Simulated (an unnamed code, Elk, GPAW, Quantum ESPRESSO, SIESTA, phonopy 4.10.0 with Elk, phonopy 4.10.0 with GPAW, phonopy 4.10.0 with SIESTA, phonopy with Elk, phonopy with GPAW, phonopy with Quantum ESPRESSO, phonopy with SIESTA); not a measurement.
# InAs (F-43m): zone-centre modes from displaced atoms, part 2 of 2

Wanted: relaxed cell and Γ modes of InAs (F-43m), from more than one program.

Quantum ESPRESSO 7.5; DFT LDA, scalar-relativistic, plane waves, JTH PAW pseudopotentials (first level; the others are named where they enter).

So far, highest optical zone-centre mode (no LO-TO term) (cm⁻¹): step 5 (from forces to phonons, Quantum ESPRESSO LDA (own cell)) 217; step 7 (from forces to phonons, SIESTA LDA SZP) 235.

The database entry behind the starting cell differs from later determinations by our own check (about 0.4 % short), so it need not match the best structure at ambient conditions.

**8. Side by side: Quantum ESPRESSO LDA JTH PAW 40 (own cell) and SIESTA LDA SZP**

Both runs label their modes, so like is set beside like.

Numbers from this step:

```yaml
root_mean_square_difference: 18.44 cm⁻¹
largest_difference: 18.44 cm⁻¹
```

Optical modes, paired by symmetry label. Frequencies side by side, by row:

| q (reciprocal lattice) | mode | Quantum ESPRESSO LDA JTH PAW 40 (own cell) (cm⁻¹) | SIESTA LDA SZP (cm⁻¹) |
| --- | --- | --- | --- |
| 0 0 0 | 4 | 216.6 | 235.1 |
| 0 0 0 | 5 | 216.6 | 235.1 |
| 0 0 0 | 6 | 216.6 | 235.1 |

The largest difference on the solved modes is 18.4 cm⁻¹, 8.5 % of the first level's highest frequency, on a mode that goes from 217 to 235 cm⁻¹. With one functional a miss of this size is no scatter between programs: it points to the atomic-orbital basis or the pseudopotentials of the second run.

**9. Forces on displaced atoms, GPAW LDA szp(dzp)**

Atomic orbitals (szp(dzp)) on a grid make a smaller and less complete basis than plane waves.

This step: DFT LDA, scalar-relativistic, numerical atomic orbitals (szp(dzp)), GPAW PAW setups (GPAW 26.7.0).

File forces.py:

```python
import os
import numpy as np
from ase.io import read, write
from gpaw import GPAW, FermiDirac
from glob import glob
from ase.parallel import parprint, world

def calculator(label):
    return GPAW(mode='lcao', basis='szp(dzp)', h=0.14, xc='LDA', kpts={'size': (12, 12, 12), 'gamma': True},
                occupations=FermiDirac(0.1), convergence={'density': 1e-7}, maxiter=200, txt=label + '.txt')

forces = []
for name in sorted(glob('POSCAR-*')):
    atoms = read(name, format='vasp')
    atoms.calc = calculator(name.replace('POSCAR', 'disp'))
    forces.append(atoms.get_forces())
    parprint(name, 'energy', round(atoms.get_potential_energy(), 6), 'eV  largest force', round(float(abs(forces[-1]).max()), 5), 'eV/A', flush=True)
if world.rank == 0:
    np.save('forces.npy', np.array(forces))
```

File POSCAR:

```
In As
 1.0000000000000000
     0.0000000000000000    3.0066633000000005    3.0066632999999996
     3.0066632999999996    0.0000000000000000    3.0066633000000000
     3.0066633000000000    3.0066633000000005    0.0000000000000000
 In  As 
   1   1
Direct
  0.0000000000000000  0.0000000000000000  0.0000000000000000
  0.2500000000000001  0.2499999999999999  0.2500000000000000
```

File displace.py:

```python
import phonopy
from phonopy.interface.calculator import read_crystal_structure, write_supercells_with_displacements

cell, info = read_crystal_structure('POSCAR', interface_mode='vasp')
ph = phonopy.Phonopy(cell, supercell_matrix=[1, 1, 1], primitive_matrix='P')
ph.generate_displacements(distance=0.01)
write_supercells_with_displacements('vasp', ph.supercell, ph.supercells_with_displacements)
ph.save('phonopy_disp.yaml')
print(len(ph.supercells_with_displacements), 'displaced supercells of', len(ph.supercell), 'atoms')
```

Started as:

```bash
$ python displace.py
$ mpirun -n 2 gpaw python forces.py
```

Output:

```text
POSCAR-001 energy -8.411181 eV  largest force 0.06342 eV/A
POSCAR-002 energy -8.4112 eV  largest force 0.06343 eV/A
```

Worked out from the results:

| Item | Value |
| --- | --- |
| net force left over, by displaced cell | 9.50e-4, 0.00281 eV/Å |

The largest force component is 0.063 eV/Å.

**10. Force constants by phonopy, GPAW LDA szp(dzp)**

File phonons.py:

```python
import numpy as np
import phonopy

ph = phonopy.load('phonopy_disp.yaml', produce_fc=False, is_nac=False)
f = np.load('forces.npy')
ph.forces = f - f.mean(axis=1, keepdims=True)
ph.produce_force_constants()
ph.symmetrize_force_constants()
ph.run_qpoints([[0, 0, 0]])
print('THz', np.round(ph.qpoints.frequencies[0], 3))
ph.set_irreps([0, 0, 0], degeneracy_tolerance=0.05)
ph.show_irreps()
```

Started as:

```bash
$ python phonons.py
```

Output:

```text
THz [-0.     0.     0.     6.902  6.902  6.902]

-------------------------------
  Irreducible representations
-------------------------------
q-point: [0. 0. 0.]
Point group: -43m
Point group at q-point: -43m

Original rotation matrices:

     1         2         3         4         5         6
 --------  --------  --------  --------  --------  --------
  1  0  0   0  1  0   0  0  1  -1 -1 -1  -1 -1 -1   1  0  0
  0  1  0   0  0  1  -1 -1 -1   1  0  0   0  0  1  -1 -1 -1
  0  0  1  -1 -1 -1   1  0  0   0  1  0   0  1  0   0  0  1

     7         8         9        10        11        12
 --------  --------  --------  --------  --------  --------
[...]
13        14        15        16        17        18
 --------  --------  --------  --------  --------  --------
[...]
19        20        21        22        23        24
[...]
Transformation matrix:

 0.000  0.500  0.500
-0.500 -0.500  0.000
 0.500  0.000  0.500

Rotation matrices after transformation matrix:

     E        S4        C2        S4        C2        sgd
[...]
C2        sgd       C3        sgd       C3        S4
[...]
C3        sgd       C3        S4        C3        S4
 --------  --------  --------  --------  --------  --------
[...]
C3        sgd       C3        sgd       C3        S4
 --------  --------  --------  --------  --------  --------
[...]
0  0  1   0  0 -1   0  0 -1   0  0  1   0  0 -1   0  0  1
 -1  0  0   0 -1  0   1  0  0   0  1  0  -1  0  0   0 -1  0

Character table:

  1 (  -0.000): T2
    ( 3,   0.0) ( 1, 180.0) ( 1, 180.0) ( 1, 180.0) ( 1, 180.0) ( 1,   0.0)
    ( 1, 180.0) ( 1,   0.0) ( 0,   0.0) ( 1,   0.0) ( 0,   0.0) ( 1, 180.0)
    ( 0,   0.0) ( 1,   0.0) ( 0,   0.0) ( 1, 180.0) ( 0,   0.0) ( 1, 180.0)
[...]
4 (   6.902): T2
[...]
( 0,   0.0) ( 1,   0.0) ( 0,   0.0) ( 1, 180.0) ( 0,   0.0) ( 1, 180.0)
    ( 0,   0.0) ( 1,   0.0) ( 0,   0.0) ( 1,   0.0) ( 0,   0.0) ( 1, 180.0)
```

Numbers from this step:

```yaml
highest_optical_zone_centre_mode_no_lo_to_term: 230.2 cm⁻¹
lowest_optical_zone_centre_mode: 230.2 cm⁻¹
```

No LO-TO term; unit eigenvectors of the mass-weighted matrix. Modes at Γ, with each element's share of the kinetic energy:

| mode | frequency (cm⁻¹) | symmetry | In % | As % |
| --- | --- | --- | --- | --- |
| 1 | 0.0 | T2 | 61 | 39 |
| 2 | 0.0 | T2 | 61 | 39 |
| 3 | 0.0 | T2 | 61 | 39 |
| 4 | 230.2 | T2 | 39 | 61 |
| 5 | 230.2 | T2 | 39 | 61 |
| 6 | 230.2 | T2 | 39 | 61 |

The highest optical mode goes from 217 cm⁻¹ in the first level to 230 cm⁻¹ in the same cell.

**11. Side by side: Quantum ESPRESSO LDA JTH PAW 40 (own cell) and GPAW LDA szp(dzp)**

Worked out from the results:

- root-mean-square difference: 13.59 cm⁻¹
- largest difference: 13.59 cm⁻¹

Optical modes, paired by symmetry label. Frequencies side by side, by row:

| q (reciprocal lattice) | mode | Quantum ESPRESSO LDA JTH PAW 40 (own cell) (cm⁻¹) | GPAW LDA szp(dzp) (cm⁻¹) |
| --- | --- | --- | --- |
| 0 0 0 | 4 | 216.6 | 230.2 |
| 0 0 0 | 5 | 216.6 | 230.2 |
| 0 0 0 | 6 | 216.6 | 230.2 |

The largest difference on the solved modes is 13.6 cm⁻¹, 6.3 % of the first level's highest frequency, on a mode that goes from 217 to 230 cm⁻¹.

**12. Forces on displaced atoms, Elk LDA**

An all-electron basis needs no pseudopotential; its forces carry a basis error. Each shift is made both ways, which removes forces left at rest.

This step: DFT LDA, all-electron LAPW, scalar-relativistic valence (Elk 11.2.3 (patched)).

File forces.py:

```python
import os
import numpy as np
from ase.io import read, write
from ase.calculators.elk import ELK, ElkProfile
from glob import glob

def calculator(label):
    return ELK(profile=ElkProfile(command='elk', sppath=os.path.abspath('species') + '/'), directory=label, tasks=[0], xctype=3, ngridk=np.array((12, 12, 12)),
               rgkmax=7.0, gmaxvr=14.0, lmaxo=8, lmaxapw=10, stype=3, swidth=0.00367, epspot=1e-8, epsengy=1e-6, maxscl=200, mixtype=3, nempty=6)

forces = []
for name in sorted(glob('POSCAR-*')):
    atoms = read(name, format='vasp')
    atoms.calc = calculator(name.replace('POSCAR', 'disp'))
    forces.append(atoms.get_forces())
    print(name, 'energy', round(atoms.get_potential_energy(), 6), 'eV  largest force', round(float(abs(forces[-1]).max()), 5), 'eV/A', flush=True)
np.save('forces.npy', np.array(forces))
```

POSCAR is that of step 9.

Changes to displace.py since step 9:

```diff
@@ -5,3 +5,3 @@
 ph = phonopy.Phonopy(cell, supercell_matrix=[1, 1, 1], primitive_matrix='P')
-ph.generate_displacements(distance=0.01)
+ph.generate_displacements(distance=0.03, is_plusminus=True)
 write_supercells_with_displacements('vasp', ph.supercell, ph.supercells_with_displacements)
```

Started as:

```bash
$ python displace.py
$ OMP_NUM_THREADS=2 python forces.py
```

Output:

```text
POSCAR-001 energy -221396.306869 eV  largest force 0.16855 eV/A
POSCAR-002 energy -221396.306895 eV  largest force 0.16902 eV/A
POSCAR-003 energy -221396.306895 eV  largest force 0.16902 eV/A
POSCAR-004 energy -221396.306869 eV  largest force 0.16855 eV/A
```

Numbers from this step:

```
net force left over, by displaced cell : 0, 0, 0, 0 eV/Å
```

The largest force component is 0.17 eV/Å.

**13. Force constants by phonopy, Elk LDA**

phonons.py is that of step 10.

Started as:

```bash
$ python phonons.py
```

Output:

```text
THz [0.    0.    0.    6.549 6.549 6.549]

-------------------------------
  Irreducible representations
-------------------------------
q-point: [0. 0. 0.]
Point group: -43m
Point group at q-point: -43m

Original rotation matrices:

     1         2         3         4         5         6
 --------  --------  --------  --------  --------  --------
  1  0  0   0  1  0   0  0  1  -1 -1 -1  -1 -1 -1   1  0  0
  0  1  0   0  0  1  -1 -1 -1   1  0  0   0  0  1  -1 -1 -1
  0  0  1  -1 -1 -1   1  0  0   0  1  0   0  1  0   0  0  1

     7         8         9        10        11        12
 --------  --------  --------  --------  --------  --------
[...]
13        14        15        16        17        18
 --------  --------  --------  --------  --------  --------
[...]
19        20        21        22        23        24
[...]
Transformation matrix:

 0.000  0.500  0.500
-0.500 -0.500  0.000
 0.500  0.000  0.500

Rotation matrices after transformation matrix:

     E        S4        C2        S4        C2        sgd
[...]
C2        sgd       C3        sgd       C3        S4
[...]
C3        sgd       C3        S4        C3        S4
 --------  --------  --------  --------  --------  --------
[...]
C3        sgd       C3        sgd       C3        S4
 --------  --------  --------  --------  --------  --------
[...]
0  0  1   0  0 -1   0  0 -1   0  0  1   0  0 -1   0  0  1
 -1  0  0   0 -1  0   1  0  0   0  1  0  -1  0  0   0 -1  0

Character table:

  1 (  -0.000): T2
    ( 3,   0.0) ( 1, 180.0) ( 1, 180.0) ( 1, 180.0) ( 1, 180.0) ( 1,   0.0)
    ( 1, 180.0) ( 1,   0.0) ( 0,   0.0) ( 1,   0.0) ( 0,   0.0) ( 1, 180.0)
    ( 0,   0.0) ( 1,   0.0) ( 0,   0.0) ( 1, 180.0) ( 0,   0.0) ( 1, 180.0)
[...]
4 (   6.549): T2
[...]
( 0,   0.0) ( 1,   0.0) ( 0,   0.0) ( 1, 180.0) ( 0,   0.0) ( 1, 180.0)
    ( 0,   0.0) ( 1,   0.0) ( 0,   0.0) ( 1,   0.0) ( 0,   0.0) ( 1, 180.0)
```

Numbers from this step:

```yaml
highest_optical_zone_centre_mode_no_lo_to_term: 218.5 cm⁻¹
lowest_optical_zone_centre_mode: 218.5 cm⁻¹
```

No LO-TO term; unit eigenvectors of the mass-weighted matrix. Modes at Γ, with each element's share of the kinetic energy:

| mode | frequency (cm⁻¹) | symmetry | In % | As % |
| --- | --- | --- | --- | --- |
| 1 | 0.0 | T2 | 61 | 39 |
| 2 | 0.0 | T2 | 61 | 39 |
| 3 | 0.0 | T2 | 61 | 39 |
| 4 | 218.5 | T2 | 39 | 61 |
| 5 | 218.5 | T2 | 39 | 61 |
| 6 | 218.5 | T2 | 39 | 61 |

The highest optical mode goes from 216.6 cm⁻¹ in the first level to 218.5 cm⁻¹ in the same cell.

**14. The two compared: Quantum ESPRESSO LDA JTH PAW 40 (own cell) and Elk LDA**

Modes are paired by rank here, not by symmetry.

Numbers from this step:

```yaml
root_mean_square_difference: 1.83 cm⁻¹
largest_difference: 1.83 cm⁻¹
```

Mode numbers are those of the first run; the acoustic modes at Γ are left out. Frequencies side by side, by row:

| q (reciprocal lattice) | mode | Quantum ESPRESSO LDA JTH PAW 40 (own cell) (cm⁻¹) | Elk LDA (cm⁻¹) |
| --- | --- | --- | --- |
| 0 0 0 | 4 | 216.6 | 218.5 |
| 0 0 0 | 5 | 216.6 | 218.5 |
| 0 0 0 | 6 | 216.6 | 218.5 |

The largest difference on the solved modes is 1.83 cm⁻¹, 0.84 % of the first level's highest frequency.

**15. All levels side by side**

Results are set side by side.

Optical modes at the zone centre, no LO-TO term. Levels:

| level | volume (Å³/atom) | highest (cm⁻¹) | median (cm⁻¹) | lowest optical (cm⁻¹) | imaginary modes |
| --- | --- | --- | --- | --- | --- |
| Quantum ESPRESSO LDA JTH PAW 40 (own cell) | 27.18 | 216.6 | 216.6 | 216.6 | 0 |
| SIESTA LDA SZP | 27.18 | 235.1 | 235.1 | 235.1 | 0 |
| GPAW LDA szp(dzp) | 27.18 | 230.2 | 230.2 | 230.2 | 0 |
| Elk LDA | 27.18 | 218.5 | 218.5 | 218.5 | 0 |

The highest mode spans 216.6 to 235.1 cm⁻¹ over the rows.

**16. Outcome**

- space group after relaxation: F-43m
- highest and lowest optical mode, Quantum ESPRESSO LDA JTH PAW 40 (own cell): 217 and 217 cm⁻¹
- highest and lowest optical mode, SIESTA LDA SZP: 235 and 235 cm⁻¹
- highest and lowest optical mode, GPAW LDA szp(dzp): 230 and 230 cm⁻¹
- highest and lowest optical mode, Elk LDA: 218 and 218 cm⁻¹
- highest optical zone-centre mode (no LO-TO term) (first level): 216.6 cm⁻¹

With Quantum ESPRESSO LDA the optical modes of InAs at the zone centre lie at 217 cm⁻¹, so it is stable at Γ. In the first level's cell, Elk LDA misses Quantum ESPRESSO LDA JTH PAW 40 by 0.84 %, and SIESTA LDA SZP, the farthest, misses it by 8.5 % of its highest frequency (root mean square). Of the further levels SIESTA LDA SZP and GPAW LDA szp(dzp) stand closest, 2.2 % apart by the same measure, nearer to each other than either is to the first. Elk is the one all-electron program here; Quantum ESPRESSO LDA JTH PAW 40 (own cell) comes nearest to it, within 0.84 %. Where modes are paired by rank, a crossing of modes can hide larger changes than these shares show. No row of the table has an imaginary mode at the zone centre; other wavevectors were not solved. These are harmonic frequencies at zero temperature: anharmonic shifts and linewidths and thermal expansion are left out. The functional closes or nearly closes the gap here, so the crystal was run with smearing as for a metal, whatever it is in nature. The unnamed code's run uses PAW files made for PBE under another functional. The electrons are smeared by 0.1 eV in the forces, which acts like an electron temperature; in a metal or semimetal, modes can move by several per cent with it and with the k mesh.

[Host names and launcher messages were left out of these logs when they were recorded.]

[Logs are printed without paths, hosts, clocks, repeated set-up lines and the standing remarks that a program may print on its own settings, such as how far it seeks lower states.]

[Hosts, paths, dates, database ids (printed as entryN), source tags and the programs' standing remarks are cut or masked in the printed files.]
